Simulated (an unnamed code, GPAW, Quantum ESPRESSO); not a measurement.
# The valence band of ZrO2 as photoemission sees it

What would valence photoemission of ZrO2 look like, and what sets its shape?

What experiments report for this system:
- Band energy, valence band maximum below the Fermi level, linear extrapolation of XPS valence band edge: 1.53 eV (XPS valence band; pure t-ZrO2 powder with surface defects; linear extrapolation of XPS edge; defective, non-stoichiometric surface; Fermi level position depends on defects and charge compensation). “Insights Into the Sunlight-Driven Water Oxidation by Ce and Er-Doped ZrO2”, 2018, pmc:6113700.

Main program and level: unnamed code, Quantum ESPRESSO 7.5 and GPAW 26.7.0; DFT, PBE, plane-wave PAW, default files, scalar-relativistic, in the first sound run; inputs show where later runs differ.

**1. The structure**

Symmetry: P4_2/nmc, No. 137, tetragonal system. Conventional cell: a = 3.596 Å, b = 3.596 Å, c = 5.177 Å, α = 90.00°, β = 90.00°, γ = 90.00°. Nearest to Zr lie 8 O at 2.08 to 2.37 Å. Nearest to O lie 4 Zr at 2.08 to 2.37 Å. Farther neighbours and most contacts between anions are not listed.

**2. Self-consistent run, DOS and bands**

The base run gives the projected DOS, from which the spectra are built. The DOS is taken on a denser mesh than the density.

File input.yaml:

```yaml
crystal:
  lattice:
    - [3.5961, 0.0, 0.0]
    - [0.0, 3.5961, 0.0]
    - [0.0, 0.0, 5.177]
  atoms:
    - { symbol: Zr, position: [0.5, 0.5, 0.5] }
    - { symbol: Zr, position: [0.0, 0.0, 0.0] }
    - { symbol: O, position: [0.5, 0.0, 0.797] }
    - { symbol: O, position: [0.5, 0.0, 0.297] }
    - { symbol: O, position: [0.0, 0.5, 0.703] }
    - { symbol: O, position: [0.0, 0.5, 0.203] }
kpoints:
  mp_grid: { grid: [8, 8, 6] }
  band_path:
    path:
      - [[0.0, 0.0, 0.0], [0.0, 0.5, 0.0], [0.5, 0.5, 0.0], [0.0, 0.0, 0.0], [0.0, 0.0, 0.5], [0.0, 0.5, 0.5], [0.5, 0.5, 0.5], [0.0, 0.0, 0.5]]
      - [[0.0, 0.5, 0.0], [0.0, 0.5, 0.5]]
      - [[0.5, 0.5, 0.0], [0.5, 0.5, 0.5]]
    npoints: 10
scf:
  occupations: { method: fermi_dirac, width: 0.02 }
  n_extra_bands: 16
hamiltonian:
  xc: pbe
  pseudopotentials: { kind: paw }
output:
  forces: true
  stress: true
  dos:
    projected: true
    de: 0.05
    e_range: [-36, 12]
    nscf_kmesh: { grid: [12, 12, 8] }
  fatbands: true
```

The run is started by

```console
$ dft run input.yaml --threads 4 --pin off --max-ram 12288MiB --backend cpu --events-out ev --progress --plain --runs-dir out
```

Numbers of over 12 decimals in the logs are rounded to 6 here.

Output:

```text
scf.n_extra_bands = 16 over 24 filled bands (N_el = 48.0): the run solves 40 bands
Engine: dft, x86_64-unknown-linux-gnu
Pseudopotentials: kind: paw
Pseudopotential: Zr, paw, valence charge 12, recommended cutoff 420 eV (normal), Zr.paw
Pseudopotential: O, paw, valence charge 6, recommended cutoff 420 eV (normal), O.paw
Functional definition: PBE
  parameter kappa = 0.804
  parameter beta = 0.066725
  exchange = pbe_x(kappa = kappa, mu = beta*pi^2/3)
  correlation = pbe_c(beta = beta)
Crystal: 6 atoms, lattice volume = 66.949 Å³
Basis set: ecut = 420 eV, 1297 PW (Γ), exchange–correlation on 50×50×72 points (8 copies of the dense FFT grid, shifted against one another)
Bands: 40, of which v1, the nominal top of the filled ones, is band 24 counted from 1 (23 counted from 0)
Symmetry: 16 space group operations
Space group: P42/nmc (ITA 137), of the structure as read, at distance tolerance 4.1e-5 Å
k-points: 60 of 384
Non-local potential: Zr, projectors of the file, l = 0: 3, l = 1: 2, l = 2: 2, l = 3: 2
Non-local potential: O, projectors of the file, l = 0: 2, l = 1: 2, l = 2: 1
PAW form: soft (Blöchl's): semilocal exchange-correlation on the pseudo side does not see the compensation charge
PAW one-centre angular grid: Zr, 590 points (default); XC on 64 Gauss nodes
PAW one-centre angular grid: O, 110 points (default); XC on 64 Gauss nodes
Initial density: superposition of atomic densities (neutral atoms: chi_scale 0, normalization atom), corrected by the library's trained network
Initial wavefunctions: pseudopotential atomic-orbital guess
Functional: x = pbe(κ = 0.804, μ = 0.219515), c = pbe(β = 0.066725)
SCF iter   1: F=—  HF=-10647.804228 eV  |F-HF|=—  |Δ(HF+E_count)|=         —  Δρ=3.23e-3  dr2=1.55e-3  ethr=1.77e-3  ⟨swp⟩=6.0  Hψ=10095  notcnv=0  defer=86
preconditioner: auto → Resta (q_TF=auto, 2.581 Å⁻¹)  ε∞=3.1  [insulator: Δε(μ)=4.025 eV  Ē_g=20.626 eV  σ=0.020 eV  W_gap=1.00  n_scr=20 (ndim 8)  ℏωp=30.1 eV  f_vac=0.019  D(μ)=0.00/eV (n_scr^D=0)  ε∞_Penn≈3.1]
SCF iter   2: F=—  HF=-10647.803914 eV  |F-HF|=—  |Δ(HF+E_count)|=   3.14e-4  Δρ=1.63e-3  dr2=3.98e-4  ethr=3.22e-6  ⟨swp⟩=2.0  Hψ=4323  notcnv=0  defer=507
SCF iter   3: F=—  HF=-10647.804143 eV  |F-HF|=—  |Δ(HF+E_count)|=   2.28e-4  Δρ=1.86e-4  dr2=1.13e-5  ethr=8.30e-7  ⟨swp⟩=2.7  Hψ=3296  notcnv=0  defer=507
SCF iter   4: F=—  HF=-10647.804179 eV  |F-HF|=—  |Δ(HF+E_count)|=   3.60e-5  Δρ=7.55e-5  dr2=2.59e-6  ethr=2.36e-8  ⟨swp⟩=2.0  Hψ=2678  notcnv=0  defer=507
SCF iter   5: F=—  HF=-10647.804179 eV  |F-HF|=—  |Δ(HF+E_count)|=   4.65e-7  Δρ=1.97e-5  dr2=1.22e-7  ethr=5.40e-9  ⟨swp⟩=2.0  Hψ=2636  notcnv=0  defer=507
SCF iter   6: F=-10647.804180 eV  HF=-10647.804180 eV  |F-HF|=9.45e-9  |Δ(HF+E_count)|=   1.28e-7  Δρ=5.43e-6  dr2=1.21e-8  ethr=2.08e-10  ⟨swp⟩=9.0  Hψ=10327  notcnv=0
SCF 1 converged in 6 iterations: F = -10647.804180 eV  dr2 = 1.21e-8
  greatest PAW one-centre occupation: 0.995 electrons in one spin orbital (limit 2), on the Zr atom at site 1 (counted from 0), in its partial waves of l = 0
NSCF: frozen V_eff on 93 k-points
NSCF: frozen V_eff on 140 k-points
SCF converged after 6 iterations
Free energy (F): -10647.804180 eV
Harris-Foulkes:  -10647.804180 eV  (|F-HF|=9.45e-9)
Internal energy: -10647.804180 eV  (E = F + TS)
E sigma→0 (E₀):  -10647.804180 eV
Fermi energy:    13.352070 eV
--- Per-component energies (eV) ---
  E_band       = -136.134619
  E_kinetic    = 1376.651036
  E_local      = -2327.263775  (includes V_loc(G=0)·N_el)
  E_nonlocal   = 342.947000
  E_hartree    = 768.890603
  E_xc         = -624.170680
  E_vxc        = -765.989948  (∫ρ·V_xc dr)
  E_paw        = -6537.998018  (= ΣΔE_a)
  E_vpaw       = -300.269576  (= ΣTr[D̂ρ^β])
  E_aug_tail   = 0.010059  (compensation charges beyond the density's cutoff)
  E_ewald      = -3646.870405
  E_smearing   = -0.000000  (= −TS)
  E_closure    = 0.000000  (closes the sum)
  Σ components = -10647.804180   (vs F -10647.804180, Δ=0.00e0)
--- Forces (eV/Å), atoms counted from 1 ---
  atom   1  Zr     0.00000000     0.00000000     0.00000000
  atom   2  Zr     0.00000000     0.00000000    -0.00000000
  atom   3  O      0.00000000     0.00000000     0.04083317
  atom   4  O      0.00000000     0.00000000     0.04083317
  atom   5  O      0.00000000     0.00000000    -0.04083317
  atom   6  O      0.00000000     0.00000000    -0.04083317
  max |Σ_I F_I| component: 8.33e-17 eV/Å
--- Stress (GPa, compression-positive) ---
        4.962225       0.000000       0.000000
        0.000000       4.962225       0.000000
        0.000000       0.000000       5.902254
  P = ⅓ Tr σ = 5.2756 GPa (52.756 kbar)
--- Band table (eV; the first three rows and the last of 60) ---
  k-point 0: bands = [... 20 lower, 10.7765, 11.2026, 11.2026, 11.2038, 15.3341, 15.8582, 16.4435, 16.5867, ... 12 higher]
  k-point 1: bands = [... 20 lower, 10.3315, 10.7946, 11.2245, 11.2245, 15.4051, 15.9661, 16.4772, 16.4860, ... 12 higher]
  k-point 2: bands = [... 20 lower, 10.6722, 10.6722, 11.2683, 11.2683, 15.6066, 16.2263, 16.2285, 16.5412, ... 12 higher]
  k-point 59: bands = [... 20 lower, 9.9349, 9.9349, 11.2838, 11.2838, 16.4900, 16.4900, 16.8983, 16.8983, ... 12 higher]
```

Run time: 12 s. Hardware: 4 threads of Intel Xeon Platinum 8488C (Sapphire Rapids), shared host; peak memory 0.58 GiB.

This step gave:

```
free energy                                    : -10647.8042 eV
Fermi energy                                   : 13.35 eV
symmetry operations                            : 16
pressure                                       : 5.276 GPa
gap on the k-mesh                              : 4.020 eV
zero of energy                                 : valence-band maximum
share of occupied states in no projected shell : 0.0042 of the occupied states in the window
gap on the path                                : 4.013 eV
least direct gap on the path                   : 4.130 eV
valence top on path                            : 0.0071 eV
```

The electronic bands at the labelled points (eV, zero at the valence-band maximum; v1 is the highest filled band, c1 the lowest empty one):

```tsv
point	v4	v3	v2	v1	c1	c2	c3	c4
Γ	-0.54	-0.11	-0.11	-0.11	4.02	4.54	5.13	5.27
halfway	-1.04	-0.71	-0.21	-0.02	4.71	4.81	4.83	5.34
X	-1.44	-1.44	-0.11	-0.11	4.44	4.44	5.39	5.39
halfway	-0.71	-0.71	-0.31	-0.31	4.90	4.90	5.19	5.19
M	-0.85	-0.85	-0.29	-0.29	5.13	5.13	5.34	5.34
halfway	-0.96	-0.23	-0.19	-0.01	4.82	5.09	5.15	5.19
Γ	-0.54	-0.11	-0.11	-0.11	4.02	4.54	5.13	5.27
halfway	-0.81	-0.81	-0.07	-0.07	4.18	4.77	5.06	5.20
Z	-0.49	-0.49	-0.02	-0.02	4.59	4.59	5.16	5.16
halfway	-1.24	-0.84	-0.74	-0.42	4.55	4.82	5.01	5.21
R	-1.27	-1.27	-0.90	-0.90	4.56	4.56	4.82	4.82
halfway	-0.98	-0.98	-0.74	-0.74	4.93	4.93	5.17	5.17
A	-1.38	-1.38	-0.03	-0.03	5.18	5.18	5.58	5.58
halfway	-1.32	-1.32	-0.43	-0.43	4.74	4.74	5.34	5.34
Z	-0.49	-0.49	-0.02	-0.02	4.59	4.59	5.16	5.16
jump to X	-1.44	-1.44	-0.11	-0.11	4.44	4.44	5.39	5.39
halfway	-1.63	-1.63	-0.47	-0.47	4.51	4.51	5.10	5.10
R	-1.27	-1.27	-0.90	-0.90	4.56	4.56	4.82	4.82
jump to M	-0.85	-0.85	-0.29	-0.29	5.13	5.13	5.34	5.34
halfway	-1.15	-1.15	-0.12	-0.12	5.15	5.15	5.46	5.46
A	-1.38	-1.38	-0.03	-0.03	5.18	5.18	5.58	5.58
```

Of the projections kept (Zr s, Zr d, O p, not projected), the largest for each band there; the rest of the weight can lie on other orbitals:

```tsv
point	v4	v3	v2	v1	c1	c2	c3	c4
Γ	O p 0.81	O p 0.98	O p 0.98	O p 0.95	Zr d 1.00	Zr d 0.71	Zr d 0.81	Zr d 1.00
X	O p 0.86	O p 0.86	O p 0.94	O p 0.94	Zr d 0.92	Zr d 0.92	Zr d 0.81	Zr d 0.81
M	O p 0.80	O p 0.80	O p 0.91	O p 0.91	Zr d 0.81	Zr d 0.81	Zr d 0.82	Zr d 0.82
Γ	O p 0.81	O p 0.98	O p 0.98	O p 0.95	Zr d 1.00	Zr d 0.71	Zr d 0.81	Zr d 1.00
Z	O p 0.93	O p 0.93	O p 0.98	O p 0.98	Zr d 1.00	Zr d 1.00	Zr d 0.76	Zr d 0.76
R	O p 0.93	O p 0.93	O p 0.96	O p 0.96	Zr d 0.95	Zr d 0.95	Zr d 0.94	Zr d 0.94
```

The DOS has structure finer than the step of the table below, so its rows give means over 2 eV, whole bins alone (the curve runs from -27.5 to 14.0 eV). Peaks (eV: height): total -25.8: 18.7, -25.4: 30.9, -15.7: 14.7, 5.3: 12.9; O 2p -4.0: 6.26, -3.4: 5.31, -0.9: 7.21, -0.2: 6.88; Zr 4d -4.0: 2.56, 5.3: 10.6, 6.6: 5.67, 8.2: 4.02; Zr 5s -25.8: 0.198, -16.5: 0.438, 7.8: 0.423, 10.6: 0.452; Zr 5p -15.7: 0.852, -4.0: 0.113.

The DOS by E, zero at the valence-band maximum; means over each step; values in states/eV/cell:

```tsv
E (eV)	total	O 2p	Zr 4d	Zr 5s	Zr 5p	O 2s	Zr 4p
-26	6.00	0.133	0.0273	0.0266	0	0.143	5.67
-24	0	0	0	0	0	0	0
-22	0	0	0	0	0	0	0
-20	0	0	0	0	0	0	0
-18	0.115	3.1e-4	6.7e-4	0.0366	0.00330	0.0738	0
-16	3.89	0.0124	0.387	0.175	0.187	3.12	0
-14	0	0	0	0	0	0	0
-12	0	0	0	0	0	0	0
-10	0	0	0	0	0	0	0
-8	0	0	0	0	0	0	0
-6	0.0352	0.0228	0.00957	0.00255	8.4e-5	1.3e-4	0
-4	4.34	3.10	1.05	0.0985	0.0463	0.0228	0
-2	4.53	3.79	0.509	0.0742	0.0519	0.0569	0
0	3.10	2.81	0.207	0.0156	0.0208	0.0176	0
2	0	0	0	0	0	0	0
4	1.98	0.179	1.75	0.0113	8.5e-4	0.0178	0
6	3.34	0.389	2.64	0.0331	0.00374	0.182	0
8	4.13	0.895	2.66	0.129	0.00822	0.213	0
10	1.54	0.319	0.537	0.318	0.00182	0.0449	0
12	0.944	0.0342	0.0326	0.171	4.3e-4	0.00787	0
```

Sums over each group's atoms; a table of it gives point samples, which can step over narrow peaks. The DOS of the group by E, zero at the valence-band maximum; values in states/eV:

```tsv
E (eV)	O3: O 2p	Zr1: Zr 4d	Zr1: Zr 5s	Zr1: Zr 5p	O3: O 2s	Zr1: Zr 4p
-20.0	0	0	0	0	0	0
-17.5	1.5e-4	1.3e-4	0.0542	0.00172	0.0925	0
-15.0	0	0	0	0	0	0
-12.5	0	0	0	0	0	0
-10.0	0	0	0	0	0	0
-7.5	0	0	0	0	0	0
-5.0	0.395	0.162	0.0405	0.00213	0.00269	0
-2.5	3.43	0.476	0.0956	0.0572	0.0608	0
0.0	2.02	0.0521	0.00302	0.0113	0.0101	0
2.5	0	0	0	0	0	0
5.0	1.19	8.36	0.0671	0.00498	0.0776	0
7.5	0.452	1.71	0.156	0.00739	0.237	0
10.0	0.220	0.286	0.429	0.00194	0.0569	0
12.5	0.0117	0.0102	0.0830	2.2e-4	0.00270	0
```

Simulated valence spectra by photon energy, shown to 13 eV, since a deeper line would dwarf them at some energies; the 100 % can be that line's tail at the edge; this run's widths, added to any smearing of the DOS itself: Gaussian 0.45 eV, Lorentzian 0.2 eV plus 0.03 an eV of depth. Intensity against binding energy, zero at the valence-band maximum; values in % of the maximum within 13 eV:

```tsv
binding energy (eV)	21.2 eV	150 eV	1486.7 eV	5414.7 eV
-1.0	2.91	3.01	2.81	4.82
-0.5	6.94	7.25	4.83	6.73
0.0	44.8	47.7	21.8	21.5
0.5	95.9	99.1	51.7	49.7
1.0	99.0	98.3	63.0	63.2
1.5	85.3	84.1	59.1	64.7
2.0	63.5	62.1	49.2	60.4
2.5	63.9	61.4	51.8	67.1
3.0	76.8	70.3	66.1	82.2
3.5	88.1	73.7	83.9	94.0
4.0	96.4	74.2	99.3	99.6
4.5	57.1	43.6	61.2	67.1
5.0	18.7	14.7	21.7	28.9
5.5	5.74	4.80	7.91	12.6
6.0	2.77	2.53	4.94	9.32
6.5	1.76	1.76	4.10	8.64
7.0	1.25	1.38	3.79	8.60
7.5	0.942	1.17	3.72	8.86
8.0	0.741	1.05	3.79	9.31
8.5	0.600	0.984	3.95	9.93
9.0	0.497	0.964	4.21	10.7
9.5	0.419	0.980	4.57	11.7
10.0	0.358	1.03	5.03	12.9
10.5	0.310	1.12	5.63	14.4
11.0	0.272	1.26	6.42	16.3
11.5	-	1.47	7.46	18.8
12.0	-	1.77	8.90	22.2
12.5	-	2.23	11.0	26.9
```

Maxima picked by a test of local sharpness, so broad peaks and shoulders can be missing; peaks within 0.45 eV of a curve's cut are left out. Valence peaks, by row:

```tsv
photon energy (eV)	binding energy (eV)	height (% of the maximum within 13 eV)	main shell	its share (%)
21.2	4.007	96.9	O 2p	60.78
21.2	0.9073	100	O 2p	84.41
150	25.56	48.65	Zr 4p	83.84
150	15.91	124	O 2s	97.48
150	4.007	74.42	O 2p	89.21
150	3.457	74.02	O 2p	90.82
150	0.8073	100	O 2p	95.7
150	0.6073	99.9	O 2p	96.28
1487	25.56	1741	Zr 4p	98.73
1487	15.91	496.1	O 2s	92.46
1487	4.057	100	Zr 4d	77.19
1487	1.007	63.13	Zr 4d	51.12
5415	25.56	5715	Zr 4p	99.15
5415	15.91	1071	O 2s	93.18
5415	4.007	100	Zr 4d	62.7
5415	1.607	65.04	Zr 4d	36.86
```

The intensity has structure finer than the step of the table below, so its rows give means over 1 eV, whole bins alone (the curve runs from -27.5 to 1.47 eV). Peaks (eV: height): Zr L-beta2 -16.0: 30.7, -3.8: 100.0; O K -4.0: 69.9, -0.4: 99.7; O K, E along x -3.4: 72.8, -0.9: 98.6; O K, E along y -3.4: 72.8, -0.9: 98.6; O K, E along z -4.1: 72.1, -0.3: 114.

Shapes are the site's partial DOS without matrix elements, which overweights lines from ligand s bands. Intensity against emission energy less the core level's binding energy, zero at the valence-band maximum; means over each step; values in % of the unpolarised maximum:

```tsv
emission energy less the core level's binding energy (eV)	Zr L-beta2	O K	O K, E along x	O K, E along y	O K, E along z
-27	1.44	0.383	0.388	0.388	0.373
-26	2.34	1.80	1.84	1.84	1.72
-25	2.16	1.65	1.79	1.79	1.39
-24	1.51	0.343	0.367	0.367	0.295
-23	1.35	0.142	0.149	0.149	0.127
-22	1.49	0.0906	0.0940	0.0940	0.0837
-21	1.88	0.0724	0.0744	0.0744	0.0685
-20	2.64	0.0667	0.0680	0.0680	0.0642
-19	4.23	0.0684	0.0692	0.0692	0.0668
-18	8.22	0.0827	0.0831	0.0831	0.0820
-17	18.8	0.179	0.177	0.177	0.183
-16	29.1	0.295	0.289	0.289	0.309
-15	18.1	0.146	0.145	0.145	0.149
-14	8.22	0.112	0.112	0.112	0.112
-13	4.83	0.125	0.125	0.125	0.124
-12	3.70	0.149	0.149	0.149	0.148
-11	3.45	0.185	0.186	0.186	0.184
-10	3.76	0.241	0.241	0.241	0.240
-9	4.64	0.329	0.330	0.330	0.328
-8	6.49	0.486	0.486	0.486	0.485
-7	10.5	0.812	0.811	0.811	0.814
-6	21.2	1.84	1.83	1.83	1.84
-5	53.3	14.1	13.6	13.6	15.1
-4	94.7	61.3	61.4	61.4	60.9
-3	82.8	63.9	65.9	65.9	60.0
-2	63.3	59.9	60.9	60.9	57.8
-1	52.8	91.0	92.4	92.4	88.4
0	29.2	49.0	44.0	44.0	59.0
```

Sums over each group's atoms; left-over states aren't shared out by site. Site centres, by row:

```tsv
group	element	shell	occupied states	centre of occupied part (eV)	centre up to the window's top (eV)
Zr1	Zr	5s	0.8578	-11.09	2.598
Zr1	Zr	4p	11.34	-25.57	-25.57
Zr1	Zr	5p	0.6187	-10.78	-9.885
Zr1	Zr	4d	4.38	-5.581	3.9
O3	O	2s	6.862	-16.03	-13.11
O3	O	2p	19.74	-2.458	-0.8747
```

Window up to 14.0 eV. Shell moments, by row:

```tsv
element	shell	occupied states an atom	centre of occupied part (eV)	rms width of occupied part (eV)	centre up to the window's top (eV)	rms width up to the window's top (eV)
Zr	5s	0.4289	-11.09	7.618	2.598	11.39
Zr	4p	5.67	-25.57	0.2036	-25.57	0.2036
Zr	5p	0.3094	-10.78	6.646	-9.885	7.625
Zr	4d	2.19	-5.581	5.589	3.9	5.91
O	2s	1.715	-16.03	3.1	-13.11	8.346
O	2p	4.936	-2.458	3.069	-0.8747	4.69
```

Shapes are the site's partial DOS without matrix elements, which overweights lines from ligand s bands. Emission peaks, by row:

```tsv
line	energy (eV)	height (%)
Zr L-beta2	-16.01	30.68
Zr L-beta2	-3.807	100
O K	-4.057	70.18
O K	-3.407	68.95
O K	-2.907	64.56
O K	-0.9073	96.99
O K	-0.4073	100
O K, E along x	-4.007	69.57
O K, E along x	-3.457	72.81
O K, E along x	-2.907	65.92
O K, E along x	-0.9073	98.75
O K, E along x	-0.4573	93.67
O K, E along y	-4.007	69.57
O K, E along y	-3.457	72.81
O K, E along y	-2.907	65.92
O K, E along y	-0.9073	98.75
O K, E along y	-0.4573	93.67
O K, E along z	-4.107	72.52
O K, E along z	-3.407	61.24
O K, E along z	-2.807	62.3
O K, E along z	-0.3573	114.5
```

Recipe: projected DOS times atomic cross section and asymmetry factor (linear light, 0° from the polarisation), occupied states only, Fermi edge at 300 K, a Lorentzian width of 0.2 eV growing by 0.03 eV per eV of binding energy, and a resolution of 0.45 eV. Curves are cut 10 eV under the photon energy, above any shell that the free atom's threshold puts out of reach, or at the lower edge of the window: 11.2 eV at 21.2 eV, 27.6 eV at 150 eV, 27.6 eV at 1486.7 eV and 27.6 eV at 5414.7 eV. Matrix elements of the solid and inelastic losses aren't modelled, nor non-dipole terms, which matter above 3 keV.

Share of each shell in the spectrum's area (%), by photon energy:

```tsv
shell	21.2 eV	150 eV	1486.7 eV	5414.7 eV
Zr 4p	0.0	10.9	72.1	81.8
Zr 4d	23.7	3.2	5.6	1.6
O 2s	0.0	33.2	19.7	14.8
O 2p	76.3	52.3	1.9	0.3
```

At this lattice the functional leaves a pressure of 5.3 GPa, which widens the bands against the functional's own equilibrium.

[end of part 1 of 8]

[Logs are printed without paths, hosts, clocks, repeated set-up lines and the standing remarks that a program may print on its own settings, such as how far it seeks lower states.]

[Hosts, paths, dates, database ids (printed as entryN), source tags and the programs' standing remarks are cut or masked in the printed files.]

[Maps of the electrostatic potential energy from the unnamed code leave out the sawtooth potential of an applied field or a dipole correction, so their vacuum need not be flat; work functions include it.]

[Peak lists hold at most the 14 tallest peaks of each spectrum; further lines can be left out.]
